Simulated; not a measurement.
# Cu_Zn-H in ZnO (P6_3mc), charge 0, part 2 of 2

Wanted: the geometry of Cu_Zn-H at charge 0 in ZnO (P6_3mc), and the states that it brings. We take a cell of 96 host atoms with 1 Cu put on a site of the host and 1 H added.

Plane-wave PAW DFT, LDA; relaxation and single points of a defect supercell.

So far: The structure; Relaxing the atoms, LDA.

**2. Relaxing the atoms, LDA (continued)**

Level of this step: plane-wave PAW DFT, LDA; relaxation of all atoms of a defect supercell.

Step by step:

```csv
step,energy less that of the first step (eV),largest force component (eV/Å)
1,0.0000,3.0116
2,-1.5405,1.8482
3,-2.9554,0.5311
4,-3.0518,0.4208
5,-3.1508,0.3169
6,-3.2511,0.2328
7,-3.2210,0.7514
8,-3.2797,0.0958
9,-3.2815,0.1026
10,-3.2834,0.1363
11,-3.2853,0.0320
12,-3.2857,0.0394
13,-3.2862,0.0096
```

Relaxation step 7 was tried and not accepted.

The atoms that moved most (Å, from the sites as typed, ahead of the random displacement):

| atom | dx | dy | dz | length |
| --- | --- | --- | --- | --- |
| H97 | -0.441 | -0.255 | -0.100 | 0.519 |
| O12 | -0.420 | -0.243 | -0.153 | 0.509 |
| Cu52 | 0.397 | 0.106 | 0.236 | 0.474 |
| Zn5 | 0.070 | -0.153 | 0.091 | 0.192 |
| Zn30 | -0.099 | 0.134 | 0.095 | 0.191 |
| Zn3 | 0.037 | 0.019 | -0.150 | 0.155 |
| O67 | -0.045 | 0.044 | 0.082 | 0.103 |
| Zn86 | -0.006 | 0.067 | 0.051 | 0.085 |

The largest force component ends at 0.0096 eV/Å, within the tolerance of 0.01 eV/Å. The energy fell by 3.29 eV, counted from the randomly displaced start.

Neighbours of the ideal centre at the end:

```
atom  distance (Å)
Cu52         0.473
 O83         1.863
 O58         1.993
 O67         2.032
 O12         2.453
Zn74         3.140
Zn77         3.156
Zn61         3.181
 Zn6         3.185
Zn78         3.192
Zn15         3.199
Zn53         3.220
 O55         3.227
Zn49         3.233
```

Neighbours of the added atoms: H97: O12 0.99, O35 2.10, O10 2.11 Å.

**3. Single point on the relaxed structure**

This run also reports how far each state near the gap is spread, and the spin density at the nuclei.

File q0_M2.point/input.yaml:

```yaml
crystal:
  checkpoint: "../q0_M2.relax_smeared.run"
  host: checkpoint
basis:
  ecutwfc: 420
  xc_grid: 2
hamiltonian:
  xc: lda
kpoints:
  mp_grid: { grid: [1, 1, 1] }
magnetization:
  spin_polarized: true
  initial_magnetization: 2
  spin_locking: { lock_magnetization: hard }
scf:
  occupations: { method: fermi_dirac, width: 0.01 }
  max_iter: 80
output:
  forces: true
  eigenvalues: true
  charged_corrections:
    epsilon: [5.17, 5.17, 5.22]
    static_epsilon: [9.39, 9.39, 10.09]
    defect_position: [0.5, 0.333333, 0.499404]
  eigenstates: { localisation: true }
  populations: true
  efg: {}
  band_densities: [{ bands: [v1, v1] }, { bands: [c1, c1] }]
  write_density: true
  write_potential: true
  volumetric_format: npy
  elf: true
checkpoint:
  write: "../q0_M2.point.run"
  compress: false
  write_wavefunctions: false
  write_every: 100000
```

Started as:

```bash
$ dft run input.yaml --threads 4 --pin off --max-ram 7536MiB --backend cpu --events-out ev --progress --plain --runs-dir out
```

Numbers of over 12 decimals in the logs are rounded to 6 here.

Log:

```text
[...]
crystal.checkpoint: the structure is that of <dir>, a `relax` run, at its step 13: its result, under lda at a charge of 0 e; 97 atoms read, 1 with a starting moment; this run starts in the magnetic order that was found there; [...]
[...]
Crystal: 97 atoms, lattice volume = 1087.775 Å³
Basis set: ecut = 420 eV, 21287 PW (Γ), exchange–correlation on 150×150×144 points (8 copies of the dense FFT grid, shifted against one another)
Bands: 534, of which v1, the nominal top of the filled ones, is band 436 counted from 1 (435 counted from 0)
Symmetry: 1 space group operations
[...]
k-points: 1
[...]
Starting moments: Σ|m| = 2 μB on 1 of 97 sites
[...]
SCF iter   1: F=—  HF=-185838.167227 eV  |F-HF|=—  |Δ(HF+E_count)|=         —  Δρ=5.38e-2 (↑5.38e-2 ↓5.27e-2)  dr2=6.08e1  dr2_m=3.35e0  M=2.000 μB ∫|m|=2.071 μB  β_m=0.30  ethr=3.10e-3  ⟨swp⟩=6.0  Hψ=3940  notcnv=0
[...]
SCF iter  15: F=-185816.439982 eV  HF=-185816.439982 eV  |F-HF|=4.05e-8  |Δ(HF+E_count)|=   2.42e-7  Δρ=1.33e-6 (↑1.07e-6 ↓1.33e-6)  dr2=6.43e-8  dr2_m=1.46e-9  M=2.000 μB ∫|m|=2.050 μB  ethr=1.15e-11  ⟨swp⟩=16.0  Hψ=9892  notcnv=0
SCF 1 converged in 15 iterations: F = -185816.439982 eV  dr2 = 6.43e-8
[...]
SCF converged after 15 iterations
[...]
Magnetization: 2.0000 μB (437.0000 up, 435.0000 down)
Absolute magnetization: 2.0412 μB (∫|ρ↑−ρ↓|, with the PAW one-centre terms)
[...]
Per-site moments (μB) at R_I (Å): [(0.00209313, 0.796602), (0.002624, 0.799118), (0.00231598, 0.781137), [... 94 left out ...]
Free energy (F): -185816.439982 eV
[...]
Internal energy: -185816.439980 eV  (E = F + TS)
E sigma→0 (E₀):  -185816.439981 eV
Entropy (-TS):   -0.000002 eV (-0.000 meV/atom)
Fermi energy:    8.170460 (↑ 9.712118, ↓ 7.831527) eV
[...]
--- Forces (eV/Å), atoms counted from 1 ---
  atom   1  Zn     0.00062649     0.00052182    -0.00178790
  atom   2  Zn     0.00113383    -0.00000606    -0.00014576
  [... 3 atoms left out ...]
  atom   6  Zn     0.00112253    -0.00065566    -0.00046374
  [... 5 atoms left out ...]
  atom  12  O      0.00311723     0.00313131    -0.00199785
  [... 39 atoms left out ...]
  atom  52  Cu     0.00639288     0.00032390    -0.00112727
  [... 5 atoms left out ...]
  atom  58  O     -0.00224091    -0.00139631     0.00874123
  [... 2 atoms left out ...]
  atom  61  Zn    -0.00310759     0.00334208    -0.00356190
  [... 5 atoms left out ...]
  atom  67  O      0.00507281     0.00301334    -0.00955153
  [... 6 atoms left out ...]
  atom  74  Zn    -0.00161884     0.00214730     0.00080336
  [... 2 atoms left out ...]
  atom  77  Zn    -0.00161477    -0.00105054    -0.00030479
  atom  78  Zn    -0.00020417    -0.00049523     0.00002329
  [... 4 atoms left out ...]
  atom  83  O     -0.00386113     0.00121107     0.00620727
  [... 14 atoms left out ...]
  max |Σ_I F_I| component: 1.35e-5 eV/Å
--- PAW observables at the nuclei: V_zz in 10²¹ V/m², potentials from the cell's mean, atoms counted from 1 ---
  [... 10 lines on atoms farther from the defect left out ...]
  atom   6  Zn V_zz =    +1.337107   η = 0.1539   by run symmetry: allowed
            electrostatic potential = -3945.413188 V   contact ρ = 165730.287164 e/Å³   contact ρ_s (e/Å³): all electrons +0.742685, valence +0.744203
  [... 10 lines on atoms farther from the defect left out ...]
  atom  12  O  V_zz =    +7.970887   η = 0.0175   by run symmetry: allowed
[...]
atom  52  Cu V_zz =    +3.646405   η = 0.4144   by run symmetry: allowed
[...]
atom  58  O  V_zz =    +2.547165   η = 0.5370   by run symmetry: allowed
[...]
atom  61  Zn V_zz =    +2.314861   η = 0.0679   by run symmetry: allowed
[...]
atom  67  O  V_zz =    +2.283268   η = 0.6950   by run symmetry: allowed
[...]
atom  74  Zn V_zz =    +1.273329   η = 0.2616   by run symmetry: allowed
[...]
atom  77  Zn V_zz =    +0.851991   η = 0.5608   by run symmetry: allowed
[...]
atom  78  Zn V_zz =    +1.242177   η = 0.2390   by run symmetry: allowed
[...]
atom  83  O  V_zz =    +4.381487   η = 0.0571   by run symmetry: allowed
[...]
--- Band table (eV) ---
[...]
--- Löwdin populations: 97 sites ---
  site symbol       q [e]    m [muB]
     0     Zn     10.5836     0.0138
     1     Zn     10.5802     0.0141
  [... 3 atoms left out ...]
     5     Zn     10.5743     0.0233
  [... 5 atoms left out ...]
    11      O      6.9820     0.0065
  [... 39 atoms left out ...]
    51     Cu     18.0724     0.4474
  [... 5 atoms left out ...]
    57      O      7.1604     0.1157
  [... 2 atoms left out ...]
    60     Zn     10.5795     0.0213
  [... 5 atoms left out ...]
    66      O      7.1641     0.1118
  [... 6 atoms left out ...]
    73     Zn     10.5732     0.0184
  [... 2 atoms left out ...]
    76     Zn     10.5748     0.0198
    77     Zn     10.5811     0.0157
  [... 4 atoms left out ...]
    82      O      7.1405     0.1610
  [... 14 atoms left out ...]
  spilling = 0.009983 (of n_electrons = 872.000000)
--- Band densities, each state counted as filled ---
  window                                       electrons  max residual (eV)  cut levels
  bands: [v1, v1]                    1.000000 + 1.000000             2.7e-5           0
  bands: [c1, c1]                    1.000000 + 1.000000             1.2e-5           0
```

It took 2.7 min on 4 threads of Arm Neoverse N1, shared host; peak memory 3 GiB.

In the SCF lines HF is the Harris–Foulkes energy and dr2 the Hartree energy of the density residual, in eV; the loop may stop once dr2 is under the threshold and the program's other checks hold. Hψ counts applications of the Hamiltonian.

From eigenstates.tsv, first k-point; energies on the run's zero. The participation number counts the atoms that a state is spread over, of 97; bands count from 0.

| spin | band | energy (eV) | occupation | participation | largest share on | share |
| --- | --- | --- | --- | --- | --- | --- |
| down | 429 | 7.184 | 1.00 | 52.6 | O9 | 0.03 |
| down | 430 | 7.227 | 1.00 | 43.4 | Cu52 | 0.09 |
| down | 431 | 7.367 | 1.00 | 29.7 | Cu52 | 0.15 |
| down | 432 | 7.518 | 1.00 | 48.6 | Cu52 | 0.09 |
| down | 433 | 7.583 | 1.00 | 75.1 | O48 | 0.02 |
| down | 434 | 7.715 | 1.00 | 9.6 | Cu52 | 0.29 |
| down | 435 | 7.948 | 0.00 | 4.4 | Cu52 | 0.45 |
| down | 436 | 8.430 | 0.00 | 93.8 | Cu52 | 0.03 |
| down | 437 | 11.061 | 0.00 | 78.0 | Zn61 | 0.02 |
| down | 438 | 11.100 | 0.00 | 78.6 | Zn29 | 0.02 |
| down | 439 | 11.409 | 0.00 | 62.6 | O11 | 0.03 |
| up | 431 | 7.259 | 1.00 | 15.8 | Cu52 | 0.22 |
| up | 432 | 7.305 | 1.00 | 13.8 | Cu52 | 0.23 |
| up | 433 | 7.548 | 1.00 | 59.4 | Cu52 | 0.07 |
| up | 434 | 7.600 | 1.00 | 67.3 | Cu52 | 0.06 |
| up | 435 | 7.632 | 1.00 | 56.7 | Cu52 | 0.08 |
| up | 436 | 8.393 | 1.00 | 95.5 | Cu52 | 0.02 |
| up | 437 | 11.032 | 0.00 | 79.0 | Zn61 | 0.02 |
| up | 438 | 11.071 | 0.00 | 79.9 | Cu52 | 0.02 |
| up | 439 | 11.372 | 0.00 | 61.7 | Zn6 | 0.03 |
| up | 440 | 11.389 | 0.00 | 66.0 | Zn5 | 0.04 |
| up | 441 | 11.434 | 0.00 | 74.7 | Zn30 | 0.03 |

Under LDA at the zone centre alone, the highest filled state is spin up, spread over 95 of 97 atoms, and the lowest empty one, 0.44 eV below it, is spin down, spread over 4 of 97 atoms.

Löwdin populations of the atoms near the centre, and their excess over far atoms of the same element, which can also hold differences between inequivalent host sites (the log counts sites from 0):

| atom | distance from the centre (Å) | electrons | excess |
| --- | --- | --- | --- |
| Cu52 | 0.47 | 18.072 | - |
| O83 | 1.86 | 7.141 | -0.105 |
| O58 | 1.99 | 7.160 | -0.086 |
| O67 | 2.03 | 7.164 | -0.082 |
| O12 | 2.45 | 6.982 | -0.264 |
| Zn74 | 3.14 | 10.573 | -0.010 |
| Zn77 | 3.16 | 10.575 | -0.008 |
| Zn61 | 3.18 | 10.580 | -0.004 |

The largest moments in the atoms' spheres: Cu52 0.46, O83 0.12, O58 0.09, O67 0.09, O36 0.02, O84 0.02 μB.

Isotropic hyperfine couplings from the contact spin densities (Fermi contact term with core polarisation, no dipolar part), the largest:

```
atom  isotope  distance from the centre (Å)  contact spin density (e/Å³)  A (MHz)
Cu52     63Cu                          0.47                       -0.558    -49.0
 O83      17O                          1.86                        0.684    -30.7
 O58      17O                          1.99                        0.560    -25.2
 O67      17O                          2.03                        0.543    -24.4
 O36      17O                          4.91                        0.506    -22.7
 O70      17O                          4.89                        0.498    -22.4
 O84      17O                          4.88                        0.490    -22.0
 O20      17O                          3.75                        0.486    -21.8
 O11      17O                          3.75                        0.483    -21.7
 O21      17O                          3.70                        0.483    -21.7
```

Spin density in the ac plane at fractional y = 0.333, through the centre, with atoms of Zn and O and Cu and H within 0.45 Å of it.

Ten even steps from '0' (0.0 e/Å³) to '9' (1.0 e/Å³), each cell a mean:
```
0000000000000000000000000000000
0000000000000000000000000000000
0000000000000000000000000000000
0000000000000000000000000000000
0000000000000000000000000000000
0000000000000000000000000000000
0000000000000001000000000000000
0000000000000000000000000000000
0000000000000000000000000000000
0000000000000000000000000000000
0000000000000001730000000000000
0000000000000000980000000000000
0000000000000000110000000000000
0000000000000000000000000000000
0000000000000000000000000000000
0000000000000000000000000000000
0000000000000000000000000000000
0000000000000000000000000000000
0000000000000000000000000000000
0000000000000000000000000000000
0000000000000000000000000000000
0000000000000000000000000000000
0000000000000000000000000000000
0000000000000000000000000000000
```
Columns run along a (11.0 Å), rows up along c (10.3 Å). Atoms in or near the plane, at fractional coordinates: Zn at (0.34, 0.23), Zn at (0.00, 0.50), O at (0.00, 0.19), O at (0.29, 0.42), Zn at (0.33, 0.75), Zn at (0.00, 0.00), O at (0.00, 0.69), O at (0.33, 0.94), Zn at (0.83, 0.25), Cu at (0.53, 0.52), O at (0.50, 0.19), O at (0.83, 0.44), Zn at (0.83, 0.75), Zn at (0.50, 0.00) and more.

Valence density in the ac plane at fractional y = 0.333, through the centre, with atoms of Zn and O and Cu and H within 0.45 Å of it. It is the smooth field of the valence electrons, not physical close to the nuclei.

Ten steps, logarithmic in the rise over the least value, from '_' (0 e/Å³) to '@' (37 e/Å³), each cell a mean:
```
##++::__________::==++++--::++%%##--..________..--++++==::--**
::::____________::++**++--..::--::..__________..--++**==::..::
________________..--==--::____________________..::====--..____
________________....::....______________________..::::..______
________________..--++==..______________________::==++--..____
::::..__________--##@@##--..::--::..__________..==%%@@++::..::
++==::__________::++##**::::==**++--..________..--####==::--++
**++::__________..::::::..::==**++--..__________..::::....--++
==--..____________________..::----::..__________________..::--
::..________________________..::----::____________________..::
++--..______________________::++%%%%++..__________________::==
@@**::__________......______::**@@@@++..________..::::....==%%
##++::______..::====--..____..--**++--..______..--++++==::--**
::..______..::==++**==::________....__________..--****==::..::
__________..----==++==..______________________..::====--..____
____________....::::::..________________________..::::..______
________________..::--::..______________________::====--..____
::::..__________::++%%##--....::::..__________..==%%@@++::..::
++==::__________::**@@##==::==++++--..________..--####++::--++
**++::__________..::==--::::==**++==..__________..::::::..--++
==--..______________....__..--====::..__________________..::--
::..________________________..::::..______________________..::
++--..____________________..::====::______________________::==
@@**::__________..::::::..::++@@%%==..__________..::::....--%%
```
Columns run along a (11.0 Å), rows up along c (10.3 Å). Atoms in or near the plane, at fractional coordinates: Zn at (0.34, 0.23), Zn at (0.00, 0.50), O at (0.00, 0.19), O at (0.29, 0.42), Zn at (0.33, 0.75), Zn at (0.00, 0.00), O at (0.00, 0.69), O at (0.33, 0.94), Zn at (0.83, 0.25), Cu at (0.53, 0.52), O at (0.50, 0.19), O at (0.83, 0.44), Zn at (0.83, 0.75), Zn at (0.50, 0.00) and more.

Electrostatic potential energy in the ac plane at fractional y = 0.333, through the centre, with atoms of Zn and O and Cu and H within 0.45 Å of it. With pseudopotentials it is smooth inside the atoms' cores, unlike the true potential.

Ten even steps from '0' (-38 eV) to '9' (13 eV), each cell a mean:
```
1269999983027620137999996114741
4689999982016864479999995003875
9999999996458998899999998447999
9999999998779999999999998778999
9999999963236999999999985324899
7999999841014886799999973002698
0389999852125730169999973113661
0289999986568830169999997556860
4699999999999975589999999999985
7899999999999986447999999999987
2479999999999971003799999999853
0258999999999960001799999889730
1269999732699984115899996114741
5689974300289998789999995003875
9999961321599999999999998447999
9999987887889999999999998778999
9999999985457999999999985334799
7999999862014898899999973002698
0389999852013741169999974112662
0289999974336830059999997546861
4699999998789973489999999989985
7899999999999987899999999999997
2479999999999853368999999999863
0158999998788620037999999889730
```
Columns run along a (11.0 Å; values clipped at the 3rd and 97th percentile), rows up along c (10.3 Å). Atoms in or near the plane, at fractional coordinates: Zn at (0.34, 0.23), Zn at (0.00, 0.50), O at (0.00, 0.19), O at (0.29, 0.42), Zn at (0.33, 0.75), Zn at (0.00, 0.00), O at (0.00, 0.69), O at (0.33, 0.94), Zn at (0.83, 0.25), Cu at (0.53, 0.52), O at (0.50, 0.19), O at (0.83, 0.44), Zn at (0.83, 0.75), Zn at (0.50, 0.00) and more.

From the caveats of place-levels on the LDA run of this state at the zone centre alone, each cut to its opening words:

- charge 0 (2 μB): its only k-point is the zone centre, where a defect's energies can be off by tenths of an eV or more
- charge 0 (2 μB): its displacements don't fall off away from the defect: farther atoms stand 0.018 Å off the host's places
- charge 0 (2 μB): it set out from the moments of a save, which an earlier run chose
- charge 0 (2 μB): its moments are held at its close (magnetization.spin_locking), by a field of 0.222 eV a Bohr magneton, and its energy and levels are of the state that this [...]
- charge 0 (2 μB): flagged: stability check not made

**4. Outcome**

```
charge                                                                 : 0
total moment                                                           : 2.00 μB, locked in the input
energy over the lowest state of this charge, uncorrected               : 0.27 eV
energy gained in the first finished relaxation of this state as set up : 3.29 eV, from the start as set up
largest displacement from the places given at the start                : 0.52 Å
atoms nearest to the centre                                            : Cu 0.47, O 1.86, O 1.99, O 2.03, O 2.45, Zn 3.14, Zn 3.16, Zn 3.18, Zn 3.18, Zn 3.19, Zn 3.20 Å
highest filled state at the first k-point                              : spin up, spread over 95 of 97 atoms
lowest empty state at the first k-point                                : 0.44 eV below it, spin down, spread over 4 of 97 atoms
largest moment in an atom's sphere                                     : 0.46 μB on Cu52
```

At charge 0 the cell relaxes by 3.29 eV from its start (a figure that depends in part on that start) in its first finished relaxation; after the last one (LDA) atoms stand up to 0.52 Å from the places given at the start; at the first k-point the highest filled state is spread over 95 of 97 atoms and the lowest empty one lies 0.44 eV below it. place-levels (LDA) holds charge 0 at 0 μB (lowest) and 2 μB (0.27 eV over the lowest). Another run of this charge, with another spin or start, lies 0.27 eV lower under LDA at the zone centre alone, so this is not the ground state. The energy fell by 3.286 eV from the randomly displaced start; against the sites as typed, H97 ends farthest off, by 0.52 Å. What this leaves open: sampling at the zone centre alone can move energies of charged and open-shell states by tenths of an eV or more in cells of this size; LDA makes the gap too small and tends to spread out bound carriers.

[Logs are printed without paths, hosts, clocks, repeated set-up lines and the standing remarks that a program may print on its own settings, such as how far it seeks lower states.]

[Hosts, paths, dates, database ids (printed as entryN), source tags and the programs' standing remarks are cut or masked in the printed files.]

[A defect's name tells the site on which it was built; relaxed atoms can leave that site.]

[For some hosts the program warned that the k-mesh of the response run may be too coarse for force constants and the static dielectric constant; such warnings are not shown here.]
